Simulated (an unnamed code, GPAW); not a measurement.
## Accuracy in the optics of ZrF (model structure)

How far do the settings move the optical read-outs of ZrF (model structure)? The cell was made here by substitution or stacking, whether or not such a phase is known. The cell is first relaxed with the unnamed code.

Method: DFT, RPBE, plane-wave PAW (GPAW data sets), scalar-relativistic, RPA, optical limit, in GPAW 26.7.0.

Report form: the programs' logs are mostly left out.

## Step 1: The starting structure

The cell holds 4 atoms: 2 Zr and 2 F. Cell: a = 2.911 Å, b = 2.911 Å, c = 35.563 Å, α = 90.0°, β = 90.0°, γ = 60.0°. All Cl replaced by F in a single layer of ZrCl. Vacuum lies along c. The height across the vacuum is the one that the program set for its solve, not the one typed.

## Step 2: Relaxation

Spectra hang on bond lengths, so the cell is first brought to its minimum.

This step: DFT, RPBE, plane-wave PAW, default files, scalar-relativistic, relaxation (unnamed code).

Input file input.yaml:

```yaml
crystal:
  lattice:
    - [2.9114259908, -2.9e-09, 0.0]
    - [1.4557129979, 2.5213688678, 0.0]
    - [0.0, 0.0, 22.888944]
  atoms:
    - { symbol: Zr, position: [0.3333333333, 0.3333333333, 0.53885009] }
    - { symbol: Zr, position: [0.6666666667, 0.6666666667, 0.46114991] }
    - { symbol: F, position: [0.0, 0.0, 0.37151623] }
    - { symbol: F, position: [0.0, 0.0, 0.62848377] }
  periodic: [true, true, false]
kpoints:
  mp_grid: { grid: [9, 9, 1] }
scf:
  occupations: { method: fermi_dirac, width: 0.05 }
hamiltonian:
  xc: rpbe
output:
  forces: true
  stress: true
relax:
  f_tol: 0.02
  max_steps: 50
  cell: {}
```

The run is started by

```console
$ dft run input.yaml --threads 1 --pin off --max-ram 4096MiB --backend cpu --events-out ev --progress --plain --runs-dir out
```

The job ended after 81 s (1 thread of Arm Neoverse V1, shared host; peak memory 0.51 GiB).

With the open boundary the program solves in a cell lengthened to 35.6 Å along the normal; volumes below are of that cell.

Step by step:

```
step  energy less that of the first step (eV)  largest force component (eV/Å)  volume (Å³)
   1                                   0.0000                         15.2612       261.06
   2                                  -5.1176                          7.0780       264.42
   3                                  -7.2163                          1.3426       275.23
   4                                  -7.8725                          0.1065       298.16
   5                                  -8.0635                          0.1176       320.17
   6                                  -8.0682                          0.1385       323.04
   7                                  -8.0711                          0.0291       324.31
   8                                  -8.0710                          0.0007       324.57
  9*                                  -8.2343                          0.0112       324.57
  10                                  -8.2623                          0.1878       335.74
  11                                  -8.2637                          0.0328       337.47
  12                                  -8.2637                          0.0044       337.43
 13*                                  -8.2708                          0.0029       337.43
  14                                  -8.2707                          0.0006       337.72
 15*                                  -8.2708                          0.0006       337.72
```

Relaxation steps marked * repeat the geometry before them on a plane-wave basis chosen anew for their cell, so energy and pressure can jump there.

The run keeps the 12 symmetry operations that it works with, so distortions that break them were not tested.

| cell as run | before | after | change |
| --- | --- | --- | --- |
| a (Å) | 2.911 | 3.311 | +13.7 % |
| b (Å) | 2.911 | 3.311 | +13.7 % |

The atoms that moved most (Å, along periodic axes as changes of fractional coordinates times the final cell, across vacuum about the mean position):

```
atom     dx     dy      dz  length
  F3  0.000  0.000   0.440   0.440
  F4  0.000  0.000  -0.440   0.440
 Zr2  0.000  0.000  -0.304   0.304
 Zr1  0.000  0.000   0.304   0.304
```

Final coordinates:

```
Zr F
1.0
     3.31140    0.00000    0.00000
     1.65570    2.86776    0.00000
     0.00000    0.00000   35.56343
Zr F
2 2
Direct
  0.33333 0.33333 0.35534
  0.66667 0.66667 0.28827
  0.00000 0.00000 0.25148
  0.00000 0.00000 0.39213
```

The relaxation ends with a largest force component of 6.0e-4 eV/Å.

## Step 3: Ground state

The self-consistent density comes first; it also tells whether there is a gap, which decides the occupations and the need for a Drude term.

This step: DFT, RPBE, plane-wave PAW (GPAW data sets), scalar-relativistic, ground state (GPAW 26.7.0).

The cell differs from the one that the last finished run ended in (c 35.563 → 22.889 Å).

Input file gs.py:

```python
from ase import Atoms
from ase.dft.bandgap import bandgap
from gpaw import GPAW, PW, FermiDirac

atoms = Atoms(['Zr', 'Zr', 'F', 'F'],
              cell=[[3.311399390343, -0.000000003295, 0.000000000000],
                    [1.655699698025, 2.867755992465, 0.000000000000],
                    [0.000000000000, 0.000000000000, 22.888944000000]],
              scaled_positions=[[0.333333333333, 0.333333333333, 0.552110918500],
                                [0.666666666667, 0.666666666667, 0.447889081500],
                                [0.000000000000, 1.000000000000, 0.390731353800],
                                [1.000000000000, 0.000000000000, 0.609268646200]],
              pbc=[True, True, False])
atoms.calc = GPAW(mode=PW(450), xc='RPBE', kpts={'size': (8, 8, 1), 'gamma': True},
                  occupations=FermiDirac(0.05), maxiter=150, txt='gs.txt')
print('energy (eV)', atoms.get_potential_energy())
print('Fermi level (eV)', atoms.calc.get_fermi_level())
print('valence electrons', atoms.calc.get_number_of_electrons())
print('gap (eV)', bandgap(atoms.calc, output=None)[0])
print('direct gap (eV)', bandgap(atoms.calc, direct=True, output=None)[0])
atoms.calc.write('gs.gpw')
```

The run is started by

```console
$ OMP_NUM_THREADS=1 python gs.py
```

This step gave:

```
energy       : -25.44 eV
Fermi energy : 0.2597 eV
electrons    : 38
```

There are states at the Fermi level within the smearing, so the occupations stay smeared and the carriers get a Drude term.

## Step 4: Bands for the response

At the fixed density, many empty bands are solved on the mesh of the response, since the spectrum sums over them.

This step: DFT, RPBE, plane-wave PAW (GPAW data sets), scalar-relativistic, bands at fixed density (GPAW 26.7.0).

Input file nscf.py:

```python
from ase.dft.bandgap import bandgap
from gpaw import GPAW, FermiDirac

calc = GPAW('gs.gpw').fixed_density(kpts={'size': (30, 30, 1), 'gamma': True}, nbands=66, convergence={'bands': 60},
                                    occupations=FermiDirac(0.05), txt='nscf.txt')
print('gap (eV)', bandgap(calc, output=None)[0])
print('direct gap (eV)', bandgap(calc, direct=True, output=None)[0])
print('top band over the Fermi level (eV)', min(calc.get_eigenvalues(kpt=k)[59] for k in range(len(calc.get_ibz_k_points()))) - calc.get_fermi_level())
calc.write('full.gpw', mode='all')
```

The run is started by

```console
$ OMP_NUM_THREADS=1 python nscf.py
```

## Step 5: Dielectric function, RPA

Local fields let the induced charge screen the field inside the cell, which as a rule lowers ε, most along directions where the density is uneven.

This step: DFT, RPBE, plane-wave PAW (GPAW data sets), scalar-relativistic, RPA, optical limit (GPAW 26.7.0).

Input file df.py:

```python
from gpaw.response.df import DielectricFunction

df = DielectricFunction('full.gpw', frequencies={'type': 'nonlinear', 'domega0': 0.03, 'omega2': 8},
                        ecut=30,
                        eta=0.1,
                        nbands=60,
                        truncation='2D',
                        rate=0.05,
                        txt='df.txt')
for direction in ['x', 'z']:
    df.get_polarizability(xc='RPA', direction=direction, filename=f'df_{direction}.csv')
```

The run is started by

```console
$ OMP_NUM_THREADS=1 python df.py
```

This step gave:

| Item | Value |
| --- | --- |
| strongest absorbance peak | 3.259 eV |
| peak absorbance | 19.62 % |

The absorbance of the free sheet, E ∥ x has structure finer than the step of the table below, so its rows give means over 0.5 eV, whole bins alone (the curve runs from 0.305 to 16.5 eV). Peaks (eV: height): 3.26: 19.6, 5.32: 11.1, 6.76: 7.23, 10.45: 10.8.

The absorbance of the free sheet, E ∥ x by photon energy; means over each step:

photon energy (eV), absorbance of the free sheet, E ∥ x (%) and a bar from the least value:
```
      1.0        3.6 #
      1.5        4.5 ####
      2.0        5.0 #####
      2.5        6.8 ##########
      3.0       13.6 ##############################
      3.5       13.1 #############################
      4.0        7.7 #############
      4.5        6.6 ##########
      5.0        7.4 ############
      5.5        9.5 ##################
      6.0        6.9 ###########
      6.5        5.2 ######
      7.0        5.8 ########
      7.5        4.6 ####
      8.0        5.4 #######
      8.5        5.2 ######
      9.0        6.6 ##########
      9.5        7.1 ###########
     10.0       10.1 ####################
     10.5       10.3 #####################
     11.0        8.6 ################
     11.5        8.4 ###############
     12.0        6.4 #########
     12.5        4.6 ####
     13.0        4.2 ###
     13.5        3.9 ##
     14.0        3.6 #
     14.5        3.2 
     15.0        3.1 
     15.5        3.4 #
     16.0        4.0 ##
```

## Step 6: Local-field cutoff, 15 eV

The size of the dielectric matrix is changed.

Input file df.py:

```python
from gpaw.response.df import DielectricFunction

df = DielectricFunction('full.gpw', frequencies={'type': 'nonlinear', 'domega0': 0.03, 'omega2': 8},
                        ecut=15,
                        eta=0.1,
                        nbands=60,
                        truncation='2D',
                        rate=0.05,
                        txt='df.txt')
for direction in ['z']:
    df.get_polarizability(xc='RPA', direction=direction, filename=f'df_{direction}.csv')
```

The run is started by

```console
$ OMP_NUM_THREADS=1 python df.py
```

The local-field cutoff is low, so local fields may not be converged.

The Im polarisability per area has structure finer than the step of the table below, so its rows give means over 0.5 eV, whole bins alone (the curve runs from 0.305 to 16.5 eV). Peaks (eV: height): base run 13.17: 0.377; local-field cutoff, 15 eV 13.17: 0.395.

The runs together. The Im polarisability per area by photon energy; means over each step:

```csv
photon energy (eV),base run (Å),"local-field cutoff, 15 eV (Å)"
1.0,6.7e-4,6.7e-4
1.5,0.00178,0.00167
2.0,0.00412,0.00403
2.5,0.00693,0.00705
3.0,0.00868,0.00838
3.5,0.0120,0.0117
4.0,0.0186,0.0173
4.5,0.0270,0.0239
5.0,0.0216,0.0203
5.5,0.0327,0.0309
6.0,0.0371,0.0338
6.5,0.0483,0.0582
7.0,0.0709,0.0821
7.5,0.0690,0.0740
8.0,0.0928,0.0962
8.5,0.0738,0.0740
9.0,0.0779,0.0831
9.5,0.112,0.124
10.0,0.149,0.164
10.5,0.178,0.191
11.0,0.170,0.177
11.5,0.166,0.178
12.0,0.208,0.247
12.5,0.281,0.335
13.0,0.344,0.376
13.5,0.317,0.314
14.0,0.282,0.281
14.5,0.305,0.324
15.0,0.370,0.394
15.5,0.373,0.408
16.0,0.392,0.470
```

## Step 7: Carrier damping, 0.01 eV

The carriers' scattering rate is a typed number in the Drude term.

Input file df.py:

```python
from gpaw.response.df import DielectricFunction

df = DielectricFunction('full.gpw', frequencies={'type': 'nonlinear', 'domega0': 0.03, 'omega2': 8},
                        ecut=30,
                        eta=0.1,
                        nbands=60,
                        truncation='2D',
                        rate=0.01,
                        txt='df.txt')
for direction in ['x']:
    df.get_polarizability(xc='RPA', direction=direction, filename=f'df_{direction}.csv')
```

The run is started by

```console
$ OMP_NUM_THREADS=1 python df.py
```

This step gave:

- peak absorbance: 19.61 %

The absorbance of the free sheet has structure finer than the step of the table below, so its rows give means over 0.5 eV, whole bins alone (the curve runs from 0.305 to 16.5 eV). Peaks (eV: height): base run 3.26: 19.6, 5.32: 11.1, 6.76: 7.23, 10.45: 10.8; carrier damping, 0.01 eV 3.26: 19.6, 5.32: 11.1, 6.76: 7.23, 10.45: 10.8.

The runs together. Table of absorbance of the free sheet by photon energy; means over each step:

| photon energy (eV) | base run (%) | carrier damping, 0.01 eV (%) |
| --- | --- | --- |
| 1.0 | 3.62 | 3.56 |
| 1.5 | 4.54 | 4.51 |
| 2.0 | 5.00 | 4.99 |
| 2.5 | 6.77 | 6.77 |
| 3.0 | 13.6 | 13.5 |
| 3.5 | 13.1 | 13.1 |
| 4.0 | 7.68 | 7.68 |
| 4.5 | 6.65 | 6.65 |
| 5.0 | 7.38 | 7.38 |
| 5.5 | 9.49 | 9.49 |
| 6.0 | 6.95 | 6.95 |
| 6.5 | 5.19 | 5.19 |
| 7.0 | 5.81 | 5.81 |
| 7.5 | 4.62 | 4.62 |
| 8.0 | 5.40 | 5.40 |
| 8.5 | 5.19 | 5.19 |
| 9.0 | 6.60 | 6.60 |
| 9.5 | 7.07 | 7.07 |
| 10.0 | 10.1 | 10.1 |
| 10.5 | 10.3 | 10.3 |
| 11.0 | 8.57 | 8.57 |
| 11.5 | 8.39 | 8.39 |
| 12.0 | 6.37 | 6.37 |
| 12.5 | 4.58 | 4.58 |
| 13.0 | 4.18 | 4.18 |
| 13.5 | 3.85 | 3.85 |
| 14.0 | 3.63 | 3.63 |
| 14.5 | 3.17 | 3.17 |
| 15.0 | 3.13 | 3.13 |
| 15.5 | 3.37 | 3.37 |
| 16.0 | 3.98 | 3.98 |

The strongest peak stays at 3.26 eV.

## Step 8: Another setting tried

In this try the input is made faulty on purpose, to show what that does.

Input file df.py:

```python
from gpaw.response.df import DielectricFunction

df = DielectricFunction('full.gpw', frequencies={'type': 'nonlinear', 'domega0': 0.03, 'omega2': 8},
                        ecut=30,
                        eta=0.1,
                        nbands=60,
                        rate=0.05,
                        txt='df.txt')
for direction in ['z']:
    df.get_dielectric_function(xc='RPA', direction=direction, filename=f'df_{direction}.csv')
```

The run is started by

```console
$ OMP_NUM_THREADS=1 python df.py
```

The run finished. A setting was moved off its sound value on purpose, so it serves as a test and not as the result.

The fault put into the input: no Coulomb truncation for a sheet.

The cure is to go back to the base run's input.

## Step 9: Tetrahedron sum

Tetrahedron integration interpolates energies linearly between mesh points.

Input file df.py:

```python
from gpaw.response.df import DielectricFunction

df = DielectricFunction('full.gpw', frequencies={'type': 'nonlinear', 'domega0': 0.03, 'omega2': 8},
                        ecut=30,
                        eta=0.1,
                        nbands=60,
                        truncation='2D',
                        integrationmode='tetrahedron integration',
                        rate=0.05,
                        txt='df.txt')
for direction in ['x']:
    df.get_polarizability(xc='RPA', direction=direction, filename=f'df_{direction}.csv')
```

The run is started by

```console
$ OMP_NUM_THREADS=1 python df.py
```

Read-outs, printed or worked out from the files:

```
strongest absorbance peak : 3.250 eV
peak absorbance           : 19.11 %
```

The tetrahedron sum gives smoother curves; where it departs from the point sum, at least one of the two isn't converged on this mesh.

The absorbance of the free sheet has structure finer than the step of the table below, so its rows give means over 0.5 eV, whole bins alone (the curve runs from 0.305 to 16.5 eV). Peaks (eV: height): base run 3.26: 19.6, 5.32: 11.1, 6.76: 7.23, 10.45: 10.8; tetrahedron sum 3.26: 19.1, 5.32: 10.8, 6.76: 7.48, 10.45: 11.1.

The runs together. Table of absorbance of the free sheet by photon energy; means over each step:

```csv
photon energy (eV),base run (%),tetrahedron sum (%)
1.0,3.62,3.71
1.5,4.54,4.68
2.0,5.00,5.08
2.5,6.77,6.91
3.0,13.6,13.5
3.5,13.1,12.6
4.0,7.68,7.75
4.5,6.65,6.58
5.0,7.38,7.18
5.5,9.49,9.50
6.0,6.95,6.99
6.5,5.19,5.17
7.0,5.81,6.31
7.5,4.62,4.80
8.0,5.40,5.39
8.5,5.19,5.23
9.0,6.60,6.46
9.5,7.07,6.97
10.0,10.1,9.97
10.5,10.3,10.5
11.0,8.57,8.43
11.5,8.39,8.25
12.0,6.37,6.39
12.5,4.58,4.64
13.0,4.18,4.25
13.5,3.85,3.84
14.0,3.63,3.62
14.5,3.17,3.19
15.0,3.13,3.08
15.5,3.37,3.25
16.0,3.98,3.93
```

The strongest peak goes from 3.26 to 3.25 eV.

## Step 10: Result

Missteps, static runs and runs along another axis are left out of this table.

The series side by side:

```
no.                       run  strongest absorbance peak (eV)
  1  dielectric function, RPA                           3.259
  2  carrier damping, 0.01 eV                           3.259
  3           tetrahedron sum                           3.250
```

## Step 11: Summary of results

| Quantity | Value |
| --- | --- |
| strongest absorbance peak | 3.26 eV |
| peak absorbance | 19.6 % |

**Reading.** In the base run the highest peak of the absorbance, the carriers’ rise at the lowest energies apart, is 19.6 % of normally incident light, at 3.26 eV (E ∥ x, up to 17 eV). The carriers' damping of 0.05 eV is typed, not computed; it shapes the response at the lowest energies. The run has no spin polarisation; magnetic order or correlation, untested here, could change the spectrum. The sum runs over mesh points, so small or evenly spaced maxima can still be ripples of the mesh. The curves end at 17 eV, about where the summed bands run out. GPAW gives the polarisability directly, with the Coulomb interaction cut off across the sheet. In this version of GPAW the matrix elements of the optical limit are incomplete, which can lower ε − 1 by up to a tenth where first-row anions or d states rule, and shift it by more in d metals. GPAW's carrier term has the form −ωp²/(ω + i·rate)², which damps like twice the rate and fails at low energy, so the curves leave the lowest energies out.

[Machine, clock and banner lines and Python warnings are left out of the logs.]

[Logs are printed without paths, hosts, clocks, repeated set-up lines and the standing remarks that a program may print on its own settings, such as how far it seeks lower states.]

[Hosts, paths, dates, database ids (printed as entryN), source tags and the programs' standing remarks are cut or masked in the printed files.]
